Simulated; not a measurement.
# λ, α²F and ρ(T) of BaSi2 (P-3m1), part 2 of 3

How good a conductor is BaSi2 (P-3m1) when only phonons scatter, and how much computing does the answer need?

DFT PBEsol, scalar-relativistic, plane waves, PAW; PAW set soft_1.

So far. Step 2 (Relaxing cell and atoms): The largest force is now 1.0e-3 eV/Å and the largest stress component 0.023 GPa. Step 3 (Tight relaxation): The largest force is now 4.5e-4 eV/Å and the largest stress component 0.0032 GPa, small enough for phonons. The relaxed cell has a = 4.032, c = 5.214 Å (conventional setting).

## (4) Coupling and resistivity: q 3×3×2, k 6×6×4, scattering 12×12×8

Phonons, couplings and the Boltzmann equation in one run.

The input, input.yaml:

```yaml
crystal:
  lattice:
    - [4.0319218116, 0.0, 0.0]
    - [-2.0159609058, 3.4917467149, 0.0]
    - [0.0, 0.0, 5.2143212247]
  atoms:
    - { symbol: Ba, position: [0.0, 0.0, 0.0] }
    - { symbol: Si, position: [0.3333333333, 0.6666666667, 0.4390770666] }
    - { symbol: Si, position: [0.6666666667, 0.3333333333, 0.5609229334] }
kpoints:
  mp_grid: { grid: [6, 6, 4] }
hamiltonian:
  xc: pbesol
  pseudopotentials: { kind: paw, paw: { folder: soft_1 }, xc_functional: pbe }
scf:
  occupations: { method: methfessel_paxton, width: 0.2 }
output:
  eigenvalues: true
phonons:
  method: dfpt
  qmesh: [3, 3, 2]
  temperatures: { t_max: 1000, t_step: 50 }
  qpath:
    path:
      - [[0.0, 0.0, 0.0], [0.5, 0.0, 0.0], [0.33333333, 0.33333333, 0.0], [0.0, 0.0, 0.0], [0.0, 0.0, 0.5], [0.5, 0.0, 0.5], [0.33333333, 0.33333333, 0.5], [0.0, 0.0, 0.5]]
      - [[0.5, 0.0, 0.5], [0.5, 0.0, 0.0]]
    npoints: 6
  electrical_resistivity:
    mesh: [12, 12, 8]
    temperatures: [20.0, 50.0, 80.0, 100.0, 150.0, 200.0, 273.0, 300.0, 400.0, 500.0, 600.0, 800.0]
  superconductivity: { mesh: [12, 12, 8] }
```

Run with:

```
dft run input.yaml --threads 16 --pin off --max-ram 92160MiB --backend cuda --events-out ev --progress --plain --runs-dir out --max-vram 78GiB
```

Numbers of over 12 decimals in the logs are rounded to 6 here.

Output:

```text
Warning: phonons: the dynamical matrix that this run interpolates holds no multipole term above the dipole-dipole one, and a site of this crystal is no centre of inversion, so its interpolated transverse optical and acoustic branches and sound speeds can stay off near Gamma, and the density of states and the thermodynamics with them. What a run solves at a wave vector of phonons.qpoints, Gamma apart, where the deck admits one, is free of this, and under fd what a larger phonons.supercell samples
[...]
Crystal: 3 atoms, lattice volume = 73.410 Å³
Basis set: ecut = 420 eV, 1421 PW (Γ), exchange–correlation on 54×54×72 points (8 copies of the dense FFT grid, shifted against one another)
Bands: 13, of which v1, the nominal top of the filled ones, is band 9 counted from 1 (8 counted from 0)
Symmetry: 12 space group operations
k-points: 24 of 144
[...]
SCF iter   1: F=—  HF=-7107.540626 eV  |F-HF|=—  |Δ(HF+E_count)|=         —  Δρ=2.92e-2  dr2=1.63e0  ethr=3.10e-3  ⟨swp⟩=7.9  Hψ=2407  notcnv=0
[...]
SCF iter   2: F=—  HF=-7107.255457 eV  |F-HF|=—  |Δ(HF+E_count)|=   2.85e-1  S|Δr|=    0.00e0  Δρ=1.82e-2  dr2=6.46e-1  ethr=3.10e-3  ⟨swp⟩=2.2  Hψ=561  notcnv=0
[...]
SCF iter   9: F=-7107.071750 eV  HF=-7107.071750 eV  |F-HF|=1.82e-12  |Δ(HF+E_count)|=  1.82e-12  S|Δr|=    0.00e0  Δρ=4.95e-8  dr2=3.74e-12  ethr=1.00e-12  ⟨swp⟩=7.4  Hψ=2394  notcnv=0
SCF 1 converged in 9 iterations: F = -7107.071750 eV  dr2 = 3.74e-12
[...]
SCF iter   1: F=—  HF=-7107.071750 eV  |F-HF|=—  |Δ(HF+E_count)|=         —  Δρ=2.00e-7  dr2=4.91e-11  ethr=2.49e-8  ⟨swp⟩=4.0  Hψ=3412  notcnv=0
eigensolver tolerance schedule: the retry pair's looser diagonalisation over-reported the residual by 91193.27 of it (diagonalisation noise at 2.73 of the residual, at the tolerance the schedule requests for it); recorded, not acted on — ethr = c·dr2/N_el stays at c = 1.0e-1
[...]
SCF iter   2: F=—  HF=-7107.071750 eV  |F-HF|=—  |Δ(HF+E_count)|=   3.60e-9  S|Δr|=    0.00e0  Δρ=1.50e-7  dr2=5.28e-11  ethr=1.00e-12  ⟨swp⟩=3.4  Hψ=662  notcnv=0
[...]
SCF 2 converged in 3 iterations: F = -7107.071750 eV  dr2 = 6.66e-12
[...]
SCF 3 converged in 9 iterations: F = -7107.071750 eV  dr2 = 3.76e-12
[...]
SCF converged after 9 iterations
[...]
50.00      1.2149e0              no      1.0163e0      1.0163e0      1.6121e0        1.7178e0          1.1773e0
     80.00      3.9357e0              no      3.2479e0      3.2479e0      5.3113e0        4.6722e0          3.8080e0
    100.00      6.2015e0              no      5.0973e0      5.0973e0      8.4100e0        6.9567e0          6.0264e0
    150.00      1.2294e1              no      1.0086e1      1.0086e1      1.6708e1        1.2951e1          1.2035e1
    200.00      1.8342e1              no      1.5059e1      1.5059e1      2.4907e1        1.8924e1          1.8016e1
    273.00      2.6827e1              no      2.2029e1      2.2029e1      3.6421e1        2.7404e1          2.6405e1
    300.00      2.9928e1              no      2.4567e1      2.4567e1      4.0652e1        3.0478e1          2.9472e1
    400.00      4.0989e1              no      3.3583e1      3.3583e1      5.5801e1        4.1675e1          4.0406e1
    500.00      5.1843e1              no      4.2354e1      4.2354e1      7.0822e1        5.2700e1          5.1142e1
    600.00      6.2600e1              no      5.0976e1      5.0976e1      8.5848e1        6.3659e1          6.1789e1
    800.00      8.4025e1              no      6.7923e1      6.7923e1      1.1623e2        8.5568e1          8.3024e1
  mean free path at 20 K (of a tensor a third of its trace): 8206 nm by what each carries, 5716 by the Fermi surface alone
[...]
Hall coefficient in a weak field at 150 K (a third of the trace): -1.514e-10 m³/C (as a tensor it moves by 34.6 % between the two finest meshes); by each state's relaxation time: -1.326e-10 m³/C; by a constant relaxation time: -2.271e-10 m³/C
[...]
the resistivity times a path that all electrons share, by the Fermi surface of the deck's mesh alone (a third of the trace): 2.326e-15 Ω·m²
  not converged in the mesh (λ; λ_tr; the resistivity at 20 K by 15.61 %; the resistivity at 50 K by 31.77 %; the resistivity at 80 K by 24.95 %; the resistivity at 100 K by 24.59 %; the resistivity at 150 K by 22.12 %; the resistivity at 200 K by 21.54 %; the resistivity at 273 K by 21.28 %; the resistivity at 300 K by 23.94 %; the resistivity at 400 K by 24.03 %; the resistivity at 500 K by 24.51 %; the resistivity [...]
  vibrations of 18 cells: unjudged by the run; compare a larger repeat
  the changes of the potential over all sites missed a rigid shift's by 0.00 % (the site terms' by 0.01 %)
  at the force constants' own smearing the fine mesh and the k-points of their solves give squared frequencies that differ by 28.1 % of the larger at the most, at (0, 0, 0)
--- Superconductivity: potentials and phonons of a 3×3×2 supercell ---
           mesh         λ    ħω_log (meV)  μ* declared at (meV)
        12×12×8    0.6383          21.342               28.127
          6×6×4    0.2805          20.328               26.204
  λ by the species' shares of the modes' patterns: Ba 0.1798, Si 0.4585
  with the Fermi level up to 51.7 meV (the hardest mode) off, states and modes as they are: density of states 0.4607 to 1.0196 /eV of one spin and cell, λ 0.3486 to 0.6383
  transition temperature on the deck's mesh (K), isotropic and anisotropic, restricted to the Fermi surface (FSR) and over the full bandwidth (FBW), and the last with the density of states resolved in a narrower window:
        μ*   McMillan   Allen–Dynes      iso. FSR      iso. FBW    aniso. FSR    aniso. FBW  narrow window
      0.08      8.120         8.434         7.697         3.533         8.372         4.925          4.842
      0.10      6.775         7.012         6.233         2.968         6.914         4.264          4.194
      0.12      5.533         5.708         4.942         2.429         5.618         3.627          3.576
      0.13      4.953         5.104         4.361         2.172         5.031         3.317          3.278
      0.14      4.404         4.532         3.824         1.924         4.483         3.015          2.988
      0.16      3.400         3.491         2.878         1.458         3.505         2.435          2.435
      0.20      1.796         1.837         1.470         0.692         1.995         1.401          1.458
  isotope coefficients −∂ln Tc/∂ln M under μ* = 0.13, the force constants as they are, of the isotropic transitions restricted to the Fermi surface and over the full bandwidth: Ba 0.155 and 0.096, Si 0.237 and 0.085
  gaps at the Fermi level over the full bandwidth under μ* = 0.1, 1.066 K: 0.567 to 0.958 meV
[...]
not converged in the mesh (λ, the transition temperature): between neighbouring meshes, the two finest first, λ moves by 56.05 % and the anisotropic transition temperature over the full bandwidth at μ* = 0.13 by (not known); converged means that the two finest part by at most 2.00 % and 5.00 %
  vibrations of 18 cells: unjudged by the run; compare a larger repeat
[...]
```

It took 29 s on 1 × NVIDIA GB200 with 16 threads of Arm Neoverse V2, shared host; peak memory 3.7 GiB.

Reading the cycles: dr2 is the Hartree energy of the density residual (eV), the measure of convergence; HF is the Harris–Foulkes estimate of the energy, which meets the free energy F at convergence.

This step gave:

* zero point energy: 0.1107 eV/cell
* share of imaginary modes in the plain interpolation between solved wavevectors: 0
* highest frequency, solved or plainly interpolated: 418.1 cm⁻¹
* Debye temperature (second moment): 425 K
* resistivity at 300 K: 29.93 μΩ cm, mean of the axes
* coupling constant λ: 0.6383
* density of states at the Fermi level: 1.02 states/eV a spin and cell
* log mean phonon energy ħω_log: 21.34 meV
* transport coupling constant λ_tr: 0.7887, 0.7887, 0.8403 (xx, yy, zz)
* Drude plasma energy: 4.053, 4.053, 3.316 eV (xx, yy, zz)
* resistivity times mean free path: 21.47, 21.47, 26.83 × 10⁻¹⁶ Ω m² (xx, yy, zz)
* second-moment phonon energy ħω₂: 28.13 meV

Some points of the scattering mesh along the symmetry lines, up to three branches each (those of largest λ), at most 39 rows; the frequencies are those of the scattering step, which can differ from the solved and plainly interpolated ones; single rows converge slowly. Mode couplings:

```
    q1      q2     q3  branch  ħω (meV)     λ_q  half width (meV)
0.4167  0.1667      0       1     10.23   0.407             0.136
0.4167  0.1667      0       2     10.73   0.135              0.05
0.4167  0.1667      0       4     21.66   0.192             0.288
     0       0  0.125       3      3.79  0.0971           0.00448
     0       0  0.125       7     28.85    0.13             0.346
     0       0  0.125       8     51.55  0.0669             0.569
0.3333       0    0.5       5     21.96   0.352             0.543
0.3333       0    0.5       6     22.21   0.104             0.164
0.3333       0    0.5       8     46.54  0.0819             0.568
0.1667  0.1667    0.5       2      9.92  0.0187           0.00588
0.1667  0.1667    0.5       4     19.62  0.0227             0.028
0.1667  0.1667    0.5       5        22  0.0758             0.118
   0.5       0      0       1     11.15  0.0222           0.00885
   0.5       0      0       5     21.26     3.3              4.78
   0.5       0      0       8     41.09    1.42              7.69
```

The run reports squared frequencies that differ by up to 28 % between the solve mesh and the fine mesh. By its own test the run is not converged in the mesh. λ = 0.638 and 29.9 μΩ cm at 300 K. The run's own test puts 24 % between its two finest meshes on the component of the resistivity at 300 K that moves most, so it is not converged. By the run's own test λ moves by 56 % between its two finest scattering meshes.

## (5) Coupling and resistivity: q 3×3×2, k 9×9×6, scattering 12×12×8

The next rung changes the k mesh of the density and its response.

Changes to input.yaml since step 4:

```diff
@@ -10,3 +10,3 @@
 kpoints:
-  mp_grid: { grid: [6, 6, 4] }
+  mp_grid: { grid: [9, 9, 6] }
 hamiltonian:
```

The mesh is denser.

Output:

```text
[...]
Crystal: 3 atoms, lattice volume = 73.410 Å³
Basis set: ecut = 420 eV, 1421 PW (Γ), exchange–correlation on 54×54×72 points (8 copies of the dense FFT grid, shifted against one another)
Bands: 13, of which v1, the nominal top of the filled ones, is band 9 counted from 1 (8 counted from 0)
Symmetry: 12 space group operations
k-points: 62 of 486
[...]
0.12      6.392         6.611         5.775         2.802         6.456         4.029          3.972
      0.13      5.780         5.970         5.150         2.531         5.828         3.710          3.665
      0.14      5.195         5.358         4.566         2.268         5.237         3.399          3.365
      0.16      4.112         4.231         3.523         1.770         4.172         2.797          2.791
      0.20      2.326         2.384         1.920         0.919         2.485         1.703          1.757
[...]
vibrations of 18 cells: unjudged by the run; compare a larger repeat
[...]
[key lines of the parts left out:]
SCF converged after 10 iterations
```

Run time: 31 s. Hardware: 1 × NVIDIA GB200 with 16 threads; peak memory 3.7 GiB; 3.7 min of CPU time.

This step gave:

```
zero point energy                                 : 0.1102 eV/cell
highest frequency, solved or plainly interpolated : 418.6 cm⁻¹
Debye temperature (second moment)                 : 422 K
resistivity at 300 K                              : 30.58 μΩ cm, mean of the axes
coupling constant λ                               : 0.6718
density of states at the Fermi level              : 1.025 states/eV a spin and cell
log mean phonon energy ħω_log                     : 21.13 meV
transport coupling constant λ_tr                  : 0.8187, 0.8187, 0.8754 (xx, yy, zz)
Drude plasma energy                               : 4.115, 4.115, 3.308 eV (xx, yy, zz)
resistivity times mean free path                  : 21.03, 21.03, 26.98 × 10⁻¹⁶ Ω m² (xx, yy, zz)
second-moment phonon energy ħω₂                   : 27.72 meV
```

By its own test the run is not converged in the mesh. λ = 0.672 and 30.6 μΩ cm at 300 K, against 0.638 and 29.9 in the run with q 3×3×2, k 6×6×4, scattering 12×12×8 (+5.2 % and +2.2 %). The run's own test puts 19 % between its two finest meshes on the component of the resistivity at 300 K that moves most, more than that change; on the next coarser mesh the mean ρ changes by +0.6 % between the two runs, against +2.2 % on the finest. By the run's own test λ moves by 57 % between its two finest scattering meshes.

## (6) Electron–phonon run: q 3×3×3, k 9×9×6, scattering 18×18×12

The next rung changes the q mesh, which sets the reach of the force constants and couplings; the scattering mesh, which samples the Fermi surface.

Changes to input.yaml since step 5:

```diff
@@ -20,3 +20,3 @@
   method: dfpt
-  qmesh: [3, 3, 2]
+  qmesh: [3, 3, 3]
   temperatures: { t_max: 1000, t_step: 50 }
@@ -28,4 +28,4 @@
   electrical_resistivity:
-    mesh: [12, 12, 8]
+    mesh: [18, 18, 12]
     temperatures: [20.0, 50.0, 80.0, 100.0, 150.0, 200.0, 273.0, 300.0, 400.0, 500.0, 600.0, 800.0]
-  superconductivity: { mesh: [12, 12, 8] }
+  superconductivity: { mesh: [18, 18, 12] }
```

Output:

```text
[...]
Crystal: 3 atoms, lattice volume = 73.410 Å³
Basis set: ecut = 420 eV, 1421 PW (Γ), exchange–correlation on 54×54×72 points (8 copies of the dense FFT grid, shifted against one another)
Bands: 13, of which v1, the nominal top of the filled ones, is band 9 counted from 1 (8 counted from 0)
Symmetry: 12 space group operations
k-points: 62 of 486
[...]
0.12      2.063         2.107         1.785         1.314         1.878         1.468          1.470
      0.13      1.724         1.759         1.471         1.085         1.558         1.224          1.229
      0.14      1.419         1.446         1.196         0.881         1.277         1.006          1.014
      0.16      0.912         0.928         0.756         0.548         0.824         0.643          0.656
      0.20      0.282         0.286         0.237         0.152         0.277         0.196          0.210
[...]
vibrations of 27 cells: unjudged by the run; compare a larger repeat
[...]
[key lines of the parts left out:]
SCF converged after 10 iterations
```

It took 59 s on 1 × NVIDIA GB200 with 16 threads; peak memory 4.7 GiB.

This step gave:

- highest frequency, solved or plainly interpolated: 418.3 cm⁻¹
- resistivity at 300 K: 28.62 μΩ cm, mean of the axes
- coupling constant λ: 0.5012
- density of states at the Fermi level: 0.6583 states/eV a spin and cell
- log mean phonon energy ħω_log: 19.98 meV
- transport coupling constant λ_tr: 0.5065, 0.5065, 0.5533 (xx, yy, zz)
- Drude plasma energy: 4.33, 4.33, 3.335 eV (xx, yy, zz)
- resistivity times mean free path: 19.17, 19.17, 27.23 × 10⁻¹⁶ Ω m² (xx, yy, zz)
- second-moment phonon energy ħω₂: 25.81 meV

Resistivity, by row:

```
T (K)  ρ_xx (μΩ cm)     ρ_yy    ρ_zz  ρ by Ziman's lowest order, mean  ρ by relaxation times, mean  within 2 % of the coarser mesh
   20       0.03225  0.03225  0.0541                           0.0892                      0.04434                              no
   50        0.9026   0.9026   1.671                             1.53                        1.129                              no
   80         2.882    2.882   5.429                            4.264                        3.643                              no
  100         4.516    4.516   8.545                            6.405                        5.752                              no
  150         8.954    8.954   16.93                            12.09                        11.49                              no
  200         13.45    13.45   25.32                            17.82                        17.27                              no
  273         19.86    19.86    37.2                            26.02                        25.49                              no
  300         22.18    22.18   41.51                               29                        28.46                              no
  400         30.61    30.61   57.18                            39.93                        39.28                              no
  500          38.9     38.9   72.69                            50.75                        49.94                              no
  600          47.1     47.1    88.2                            61.55                        60.56                              no
  800         63.39    63.39   119.6                            83.27                        81.82                              no
```

By its own test the run is not converged in the mesh. λ = 0.501 and 28.6 μΩ cm at 300 K, against 0.672 and 30.6 in the run with q 3×3×2, k 9×9×6, scattering 12×12×8 (-25.4 % and -6.4 %). The run's own test puts 16 % between its two finest meshes on the component of the resistivity at 300 K that moves most, more than that change. By the run's own test λ moves by 25 % between its two finest scattering meshes.

[end of part 2 of 3]

[Logs are printed without paths, hosts, clocks, repeated set-up lines and the standing remarks that a program may print on its own settings, such as how far it seeks lower states.]

[Hosts, paths, dates, database ids (printed as entryN), source tags and the programs' standing remarks are cut or masked in the printed files.]
